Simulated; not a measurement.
**The substitutional impurity Al_Ti in K2TiF6 (P-3m1) at charge −1**

One charge state (−1) of a substitutional impurity in K2TiF6 (P-3m1), run in a cell of 54 host atoms with 1 Ti taken out and 1 Al put in.

Main program and level: unnamed code; plane-wave PAW DFT, PBEsol; relaxation and single points of a defect supercell at fixed charge in a uniform background.

## (1) Set-up

The cell holds 54 atoms: 12 K, 5 Ti, 36 F and 1 Al. Its edges and angles: a = 9.892 Å, b = 9.892 Å, c = 9.271 Å, α = 90.0°, β = 90.0°, γ = 120.0°. It derives from K2TiF6 (space group P-3m1). Nearest the centre at fractional (0.333, 0.667, 0.500): Al35 at 0.00 Å, F47 at 1.87 Å, F49 at 1.87 Å, F16 at 1.87 Å, F53 at 1.87 Å, F11 at 1.87 Å, F14 at 1.87 Å, K1 at 3.58 Å. The cell carries charge −1.

Screening for the image-charge correction: ε∞ = (2.35, 2.35, 2.30), ε0 = (9.46, 9.46, 10.69), from a response run on this crystal (DFPT, PBEsol) at that run's own cell.

The cell's shortest repeat is 9.3 Å.

## (2) Relaxation, PBEsol

Each atom starts 0.05 Å or so off its site in a random direction: a symmetric start keeps its symmetry, and would miss off-centre moves and Jahn–Teller distortions. Forces are taken at one point at (¼, ¼, ¼). The cell holds 1 electron more than the neutral one, with a uniform background that keeps it neutral on the whole.

qm1.relax/input.yaml

```yaml
crystal:
  lattice:
    - [8.56710139, 4.94621829, 0.0]
    - [-8.56710139, 4.94621829, 0.0]
    - [0.0, 0.0, 9.27079575]
  atoms:
    - { symbol: K, position: [0.0, 0.66666667, 0.34990606] }
    - { symbol: K, position: [0.33333333, 0.33333333, 0.34990606] }
    - { symbol: K, position: [0.66666667, 0.0, 0.34990606] }
    - { symbol: K, position: [0.0, 0.33333333, 0.15009394] }
    - { symbol: K, position: [0.33333333, 0.0, 0.15009394] }
    - { symbol: K, position: [0.66666667, 0.66666667, 0.15009394] }
    - { symbol: Ti, position: [0.0, 0.0, 0.0] }
    - { symbol: Ti, position: [0.33333333, 0.66666667, 0.0] }
    - { symbol: Ti, position: [0.66666667, 0.33333333, 0.0] }
    - { symbol: F, position: [0.15707123, 0.0, 0.38727706] }
    - { symbol: F, position: [0.49040457, 0.66666667, 0.38727706] }
    - { symbol: F, position: [0.8237379, 0.33333333, 0.38727706] }
    - { symbol: F, position: [0.0, 0.15707123, 0.38727706] }
    - { symbol: F, position: [0.33333333, 0.8237379, 0.38727706] }
    - { symbol: F, position: [0.66666667, 0.49040457, 0.38727706] }
    - { symbol: F, position: [0.1762621, 0.50959543, 0.38727706] }
    - { symbol: F, position: [0.50959543, 0.1762621, 0.38727706] }
    - { symbol: F, position: [0.84292877, 0.84292877, 0.38727706] }
    - { symbol: F, position: [0.15707123, 0.15707123, 0.11272294] }
    - { symbol: F, position: [0.49040457, 0.8237379, 0.11272294] }
    - { symbol: F, position: [0.8237379, 0.49040457, 0.11272294] }
    - { symbol: F, position: [0.1762621, 0.66666667, 0.11272294] }
    - { symbol: F, position: [0.50959543, 0.33333333, 0.11272294] }
    - { symbol: F, position: [0.84292877, 0.0, 0.11272294] }
    - { symbol: F, position: [0.0, 0.84292877, 0.11272294] }
    - { symbol: F, position: [0.33333333, 0.50959543, 0.11272294] }
    - { symbol: F, position: [0.66666667, 0.1762621, 0.11272294] }
    - { symbol: K, position: [0.0, 0.66666667, 0.84990606] }
    - { symbol: K, position: [0.33333333, 0.33333333, 0.84990606] }
    - { symbol: K, position: [0.66666667, 0.0, 0.84990606] }
    - { symbol: K, position: [0.0, 0.33333333, 0.65009394] }
    - { symbol: K, position: [0.33333333, 0.0, 0.65009394] }
    - { symbol: K, position: [0.66666667, 0.66666667, 0.65009394] }
    - { symbol: Ti, position: [0.0, 0.0, 0.5] }
    - { symbol: Al, position: [0.33333333, 0.66666667, 0.5] }
    - { symbol: Ti, position: [0.66666667, 0.33333333, 0.5] }
    - { symbol: F, position: [0.15707123, 0.0, 0.88727706] }
    - { symbol: F, position: [0.49040457, 0.66666667, 0.88727706] }
    - { symbol: F, position: [0.8237379, 0.33333333, 0.88727706] }
    - { symbol: F, position: [0.0, 0.15707123, 0.88727706] }
    - { symbol: F, position: [0.33333333, 0.8237379, 0.88727706] }
    - { symbol: F, position: [0.66666667, 0.49040457, 0.88727706] }
    - { symbol: F, position: [0.1762621, 0.50959543, 0.88727706] }
    - { symbol: F, position: [0.50959543, 0.1762621, 0.88727706] }
    - { symbol: F, position: [0.84292877, 0.84292877, 0.88727706] }
    - { symbol: F, position: [0.15707123, 0.15707123, 0.61272294] }
    - { symbol: F, position: [0.49040457, 0.8237379, 0.61272294] }
    - { symbol: F, position: [0.8237379, 0.49040457, 0.61272294] }
    - { symbol: F, position: [0.1762621, 0.66666667, 0.61272294] }
    - { symbol: F, position: [0.50959543, 0.33333333, 0.61272294] }
    - { symbol: F, position: [0.84292877, 0.0, 0.61272294] }
    - { symbol: F, position: [0.0, 0.84292877, 0.61272294] }
    - { symbol: F, position: [0.33333333, 0.50959543, 0.61272294] }
    - { symbol: F, position: [0.66666667, 0.1762621, 0.61272294] }
  host:
    repeats: [1, 1, 2]
    atoms:
      - { symbol: K, position: [0.0, 0.66666667, 0.69981213] }
      - { symbol: K, position: [0.33333333, 0.33333333, 0.69981213] }
      # ... 25 more atoms of the perfect host
total_charge: -1
basis:
  ecutwfc: 420
  xc_grid: 2
hamiltonian:
  xc: pbesol
kpoints:
  mp_grid: { grid: [1, 1, 1], shift: [0.25, 0.25, 0.25] }
scf:
  occupations: { method: fixed }
  max_iter: 80
output:
  forces: true
  charged_corrections:
    epsilon: [2.35, 2.35, 2.3]
    static_epsilon: [9.46, 9.46, 10.69]
    defect_position: [0.333333, 0.666667, 0.5]
relax:
  f_tol: 0.02
  max_steps: 80
  random_displacement: { amplitude: 0.05, seed: 3043 }
checkpoint:
  write: "../qm1.relax.run"
  compress: false
  write_wavefunctions: true
  write_every: 100000
```

The run is started by

```bash
$ dft run input.yaml --threads 4 --pin off --max-ram 7536MiB --backend cpu --events-out ev --progress --plain --runs-dir out
```

Numbers of over 12 decimals in the logs are rounded to 6 here.

The log of the run:

```text
[... repeated set-up lines and file paths are left out, and long positions are rounded to six places ...]
Engine: dft, aarch64-unknown-linux-gnu
Pseudopotentials: kind: paw
Pseudopotential: K, paw, valence charge 9, recommended cutoff 420 eV (normal), K.paw
Pseudopotential: Ti, paw, valence charge 12, recommended cutoff 420 eV (normal), Ti.paw
Pseudopotential: F, paw, valence charge 7, recommended cutoff 420 eV (normal), F.paw
Pseudopotential: Al, paw, valence charge 3, recommended cutoff 420 eV (normal), Al.paw
Functional definition: PBEsol
  exchange = pbesol_x
  correlation = pbesol_c
Crystal: 54 atoms, lattice volume = 785.695 Å³
Basis set: ecut = 420 eV, 15427 PW (Γ), exchange–correlation on 144×144×128 points (8 copies of the dense FFT grid, shifted against one another)
Bands: 266, of which v1, the nominal top of the filled ones, is band 212 counted from 1 (211 counted from 0)
Symmetry: 1 space group operations
k-points: 1
Non-local potential: K, projectors of the file, l = 0: 3, l = 1: 2, l = 2: 2
Non-local potential: Ti, projectors of the file, l = 0: 3, l = 1: 2, l = 2: 3, l = 3: 1
Non-local potential: F, projectors of the file, l = 0: 2, l = 1: 2, l = 2: 1
Non-local potential: Al, projectors of the file, l = 0: 2, l = 1: 2, l = 2: 1
PAW form: soft (Blöchl's): semilocal exchange-correlation on the pseudo side does not see the compensation charge
PAW frozen core: K, regenerated for the run's functional, and the local potential with it (the file was generated under x = pbe(κ = 0.804, μ = 0.219515), c = pbe(β = 0.066725))
PAW frozen core: Ti, regenerated for the run's functional, and the local potential with it (the file was generated under x = pbe(κ = 0.804, μ = 0.219515), c = pbe(β = 0.066725))
PAW frozen core: F, regenerated for the run's functional, and the local potential with it (the file was generated under x = pbe(κ = 0.804, μ = 0.219515), c = pbe(β = 0.066725))
PAW frozen core: Al, regenerated for the run's functional, and the local potential with it (the file was generated under x = pbe(κ = 0.804, μ = 0.219515), c = pbe(β = 0.066725))
PAW one-centre angular grid: K, 110 points (default); XC on 64 Gauss nodes
PAW one-centre angular grid: Ti, 590 points (default); XC on 64 Gauss nodes
PAW one-centre angular grid: F, 110 points (default); XC on 64 Gauss nodes
PAW one-centre angular grid: Al, 110 points (default); XC on 64 Gauss nodes
Initial density: superposition of atomic densities (neutral atoms scaled as one to the charged cell's electrons: chi_scale 0, normalization atom), corrected by the library's trained network
Initial wavefunctions: pseudopotential atomic-orbital guess
Functional: x = pbesol(κ = 0.804, μ = 0.123457), c = pbesol(β = 0.046)
SCF iter   1: F=—  HF=-59972.061275 eV  |F-HF|=—  |Δ(HF+E_count)|=         —  Δρ=1.78e-2  dr2=1.55e0  ethr=1.77e-3  ⟨swp⟩=4.0  Hψ=862  notcnv=0  defer=48
preconditioner: auto → Resta (q_TF=auto, 2.462 Å⁻¹)  ε∞=3.8  [insulator: Δε(μ)=3.097 eV  Ē_g=14.995 eV  n_scr=198 (ndim 8)  ℏωp=25.1 eV  f_vac=0.078  ε∞_Penn≈3.8]
SCF iter   2: F=—  HF=-59971.644494 eV  |F-HF|=—  |Δ(HF+E_count)|=   4.17e-1  Δρ=5.12e-3  dr2=2.27e-1  ethr=3.65e-4  ⟨swp⟩=2.0  Hψ=466  notcnv=0  defer=48
SCF iter   3: F=—  HF=-59971.602595 eV  |F-HF|=—  |Δ(HF+E_count)|=   4.19e-2  Δρ=1.76e-3  dr2=3.21e-2  ethr=5.34e-5  ⟨swp⟩=3.0  Hψ=433  notcnv=0  defer=52
SCF iter   4: F=—  HF=-59971.598052 eV  |F-HF|=—  |Δ(HF+E_count)|=   4.54e-3  Δρ=7.79e-4  dr2=7.77e-3  ethr=7.57e-6  ⟨swp⟩=3.0  Hψ=330  notcnv=0  defer=52
SCF iter   5: F=—  HF=-59971.597158 eV  |F-HF|=—  |Δ(HF+E_count)|=   8.94e-4  Δρ=3.56e-4  dr2=1.51e-3  ethr=1.83e-6  ⟨swp⟩=2.0  Hψ=418  notcnv=0  defer=52
SCF iter   6: F=—  HF=-59971.596928 eV  |F-HF|=—  |Δ(HF+E_count)|=   2.31e-4  Δρ=1.42e-4  dr2=2.47e-4  ethr=3.56e-7  ⟨swp⟩=2.0  Hψ=388  notcnv=0  defer=52
SCF iter   7: F=—  HF=-59971.596922 eV  |F-HF|=—  |Δ(HF+E_count)|=   5.74e-6  Δρ=1.15e-4  dr2=1.04e-4  ethr=5.82e-8  ⟨swp⟩=2.0  Hψ=491  notcnv=0  defer=52
SCF iter   8: F=-59971.596906 eV  HF=-59971.596906 eV  |F-HF|=3.95e-7  |Δ(HF+E_count)|=   1.59e-5  Δρ=2.89e-5  dr2=7.44e-6  ethr=2.36e-9  ⟨swp⟩=2.0  Hψ=903  notcnv=0
SCF 1 converged in 8 iterations: F = -59971.596906 eV  dr2 = 7.44e-6
  greatest PAW one-centre occupation: 0.999 electrons in one spin orbital (limit 2), on the Ti atom at site 33 (counted from 0), in its partial waves of l = 0
relax step   1: F+E_penalty+E_count = -59971.59690569 eV  Δ(F+E_penalty+E_count) = +0.000e0 eV  max|allowed force component| = 1.576e0 eV/Å  Δτ_max = 0.0000 Å  (8 SCF iters, dr2 threshold 1.00e-5 eV, accepted)
[... the SCF cycles and remarks between the steps are left out from here to the last step ...]
relax step   2: F+E_penalty+E_count = -59972.35244538 eV  Δ(F+E_penalty+E_count) = -7.555e-1 eV  max|allowed force component| = 8.535e-1 eV/Å  Δτ_max = 0.1969 Å  (8 SCF iters, dr2 threshold 1.00e-4 eV, accepted)
relax step   3: F+E_penalty+E_count = -59972.56709451 eV  Δ(F+E_penalty+E_count) = -2.146e-1 eV  max|allowed force component| = 2.961e-2 eV/Å  Δτ_max = 0.0949 Å  (7 SCF iters, dr2 threshold 4.55e-5 eV, accepted)
relax step   4: F+E_penalty+E_count = -59972.56710105 eV  Δ(F+E_penalty+E_count) = -6.548e-6 eV  max|allowed force component| = 2.924e-2 eV/Å  Δτ_max = 0.0000 Å  (5 SCF iters, accepted)
SCF iter   1: F=—  HF=-59972.573219 eV  |F-HF|=—  |Δ(HF+E_count)|=         —  Δρ=1.44e-3  dr2=1.10e-2  ethr=4.34e-5  ⟨swp⟩=5.0  Hψ=633  notcnv=0  defer=47
SCF iter   2: F=—  HF=-59972.570152 eV  |F-HF|=—  |Δ(HF+E_count)|=   3.07e-3  Δρ=6.59e-4  dr2=2.05e-3  ethr=2.58e-6  ⟨swp⟩=2.0  Hψ=319  notcnv=0  defer=44
SCF iter   3: F=—  HF=-59972.569667 eV  |F-HF|=—  |Δ(HF+E_count)|=   4.84e-4  Δρ=2.47e-4  dr2=3.67e-4  ethr=4.83e-7  ⟨swp⟩=2.0  Hψ=362  notcnv=0  defer=39
SCF iter   4: F=—  HF=-59972.569594 eV  |F-HF|=—  |Δ(HF+E_count)|=   7.36e-5  Δρ=8.18e-5  dr2=4.36e-5  ethr=8.65e-8  ⟨swp⟩=2.0  Hψ=387  notcnv=0  defer=39
SCF iter   5: F=—  HF=-59972.569339 eV  |F-HF|=—  |Δ(HF+E_count)|=   2.55e-4  Δρ=3.51e-5  dr2=9.44e-6  ethr=1.03e-8  ⟨swp⟩=2.0  Hψ=352  notcnv=0  defer=39
SCF iter   6: F=—  HF=-59972.569338 eV  |F-HF|=—  |Δ(HF+E_count)|=   3.16e-7  Δρ=1.77e-5  dr2=2.30e-6  ethr=2.23e-9  ⟨swp⟩=2.0  Hψ=426  notcnv=0  defer=39
SCF iter   7: F=—  HF=-59972.569339 eV  |F-HF|=—  |Δ(HF+E_count)|=   2.20e-7  Δρ=5.00e-6  dr2=2.12e-7  ethr=5.42e-10  ⟨swp⟩=2.0  Hψ=310  notcnv=0  defer=39
SCF iter   8: F=-59972.569339 eV  HF=-59972.569339 eV  |F-HF|=5.86e-9  |Δ(HF+E_count)|=   1.11e-7  Δρ=2.21e-6  dr2=3.11e-8  ethr=2.36e-11  ⟨swp⟩=4.0  Hψ=703  notcnv=0
SCF 5 converged in 8 iterations: F = -59972.569339 eV  dr2 = 3.11e-8
relax step   5: F+E_penalty+E_count = -59972.56933866 eV  Δ(F+E_penalty+E_count) = -2.238e-3 eV  max|allowed force component| = 3.951e-3 eV/Å  Δτ_max = 0.0248 Å  (8 SCF iters, accepted)
NSCF: frozen V_eff on 1 k-points
the band table was solved once a step of the walk had ended and its energy, with any forces and stress, was formed, with the checks that follow a solve (1124 applications of the Hamiltonian). They found nothing against the state; [...]
SCF converged after 8 iterations
Free energy (F): -59972.569339 eV
Harris-Foulkes:  -59972.569339 eV  (|F-HF|=5.86e-9)
Internal energy: -59972.569339 eV  (E = F + TS)
E sigma→0 (E₀):  -59972.569339 eV
Fermi energy:    2.361076 eV
--- Per-component energies (eV) ---
  E_band       = -3798.826754
  E_kinetic    = 11866.454440
  E_local      = -35253.013729  (includes V_loc(G=0)·N_el)
  E_nonlocal   = 2838.398315
  E_hartree    = 13286.734311
  E_xc         = -4974.253085
  E_vxc        = -6275.721898  (∫ρ·V_xc dr)
  E_paw        = -21661.607417  (= ΣΔE_a)
  E_vpaw       = -3548.488733  (= ΣTr[D̂ρ^β])
  E_aug_tail   = 0.072836  (compensation charges beyond the density's cutoff)
  E_ewald      = -26078.893627
  E_core_change = 3.538617  (= ΣΔE_core)
  E_smearing   = -0.000000  (= −TS)
  E_closure    = -0.000000  (closes the sum)
  E_deformation_potential = -13.030990  (in the stress; not in F)
  Σ components = -59972.569339   (vs F -59972.569339, Δ=0.00e0)
--- Forces (eV/Å), atoms counted from 1 ---
  atom   1  K      0.00202037     0.00025778     0.00082324
  atom   2  K     -0.00086257     0.00059009    -0.00056440
  [... 8 atoms left out ...]
  atom  11  F      0.00004293     0.00010590    -0.00340760
  [... 2 atoms left out ...]
  atom  14  F     -0.00030554     0.00017005    -0.00336669
  [... 1 atom left out ...]
  atom  16  F     -0.00036721     0.00026352    -0.00257037
  [... 15 atoms left out ...]
  atom  32  K      0.00121634    -0.00053986    -0.00143458
  [... 2 atoms left out ...]
  atom  35  Al    -0.00052656     0.00010399     0.00395098
  [... 11 atoms left out ...]
  atom  47  F     -0.00019277     0.00057459     0.00262120
  [... 1 atom left out ...]
  atom  49  F     -0.00079936     0.00078331     0.00301098
  [... 3 atoms left out ...]
  atom  53  F      0.00053013    -0.00050590     0.00273984
  [... 1 atom left out ...]
  max |Σ_I F_I| component: 4.98e-6 eV/Å
--- Charged-cell corrections in eV (Makov–Payne, q = -1.000 e, ε = [9.460, 9.460, 10.690]) ---
  F (periodic)     = -59972.569339  (uncorrected; the corrections below are reported, never added to it)
  E_corr1          = +0.226330  (monopole, q²α_M/2ε̄L, of the cell on which ε is isotropic)
  F Makov-Payne    = -59972.343008  (F + E_corr1; no measured alignment; for a localised charge, not one spread in a band: unchecked)
  no potential alignment in this run, which stands beside a crystal: run the host's input off dft write-host-input, and read the two finished runs by dft place-levels (neither reads a slab, a wire or a sheet, whose cell leaves a vacuum)
--- Band table (eV) ---
  k-point 0: bands = ["-53.5673", "-53.5672", "-53.5036", "-53.4894", [... 258 left out ...] "12.9278", "13.0035", "13.0428", "13.0718"]
--- Relaxed structure (5 steps of the walk, 5 accepted, 0 SCFs on fresh bases) ---
  F+E_penalty+E_count = -59972.56933866 eV   max|allowed force component| = 3.951e-3 eV/Å
  atoms:
    - { symbol: K, position: [0.017851, 0.666643, 0.360383] }
    - { symbol: K, position: [0.333289, 0.351015, 0.360482] }
    [... 8 atoms left out ...]
    - { symbol: F, position: [0.487237, 0.666679, 0.389091] }
    [... 2 atoms left out ...]
    - { symbol: F, position: [0.333201, 0.820311, 0.389087] }
    [... 1 atom left out ...]
    - { symbol: F, position: [0.179574, 0.512645, 0.389005] }
    [... 15 atoms left out ...]
    - { symbol: K, position: [0.333311, -0.018158, 0.637552] }
    [... 2 atoms left out ...]
    - { symbol: Al, position: [0.333291, 0.666511, 0.498665] }
    [... 11 atoms left out ...]
    - { symbol: F, position: [0.486996, 0.820354, 0.608368] }
    [... 1 atom left out ...]
    - { symbol: F, position: [0.179333, 0.666327, 0.608275] }
    [... 3 atoms left out ...]
    - { symbol: F, position: [0.333398, 0.512749, 0.608306] }
    [... 1 atom left out ...]
```

It took 52 s on 4 threads of Arm Neoverse V1, shared host; peak memory 1.5 GiB; 3.2 min of CPU time.

Step by step:

```tsv
step	energy less that of the first step (eV)	largest force component (eV/Å)
1	0.0000	1.5765
2	-0.7555	0.8535
3	-0.9702	0.0296
4	-0.9702	0.0292
5	-0.9724	0.0040
```

The atoms that moved most (Å, from the sites as typed, ahead of the random displacement, the mean shift of all atoms taken out):

```tsv
atom	dx	dy	dz	length
K33	-0.154	-0.089	-0.110	0.209
K31	-0.002	0.177	-0.110	0.208
K32	0.154	-0.089	-0.107	0.208
K3	-0.001	-0.177	0.108	0.207
K2	-0.153	0.088	0.107	0.207
K1	0.152	0.089	0.106	0.205
K4	0.000	0.025	0.080	0.084
K29	-0.021	0.012	-0.080	0.084
```

The largest force component ends at 0.0040 eV/Å, within the tolerance of 0.02 eV/Å. The energy fell by 0.97 eV, counted from the randomly displaced start.

Neighbours of Al35 at the end:

```tsv
atom	distance (Å)
F16	1.830
F14	1.830
F47	1.830
F53	1.830
F11	1.830
F49	1.830
K2	3.374
K3	3.374
K31	3.374
K33	3.374
K1	3.374
K32	3.375
```

(Part 1 of 2 ends here.)

[Logs are printed without paths, hosts, clocks, repeated set-up lines and the standing remarks that a program may print on its own settings, such as how far it seeks lower states.]

[Hosts, paths, dates, database ids (printed as entryN), source tags and the programs' standing remarks are cut or masked in the printed files.]

[A defect's name tells the site on which it was built; relaxed atoms can leave that site.]

[For some hosts the program warned that the k-mesh of the response run may be too coarse for force constants and the static dielectric constant; such warnings are not shown here.]
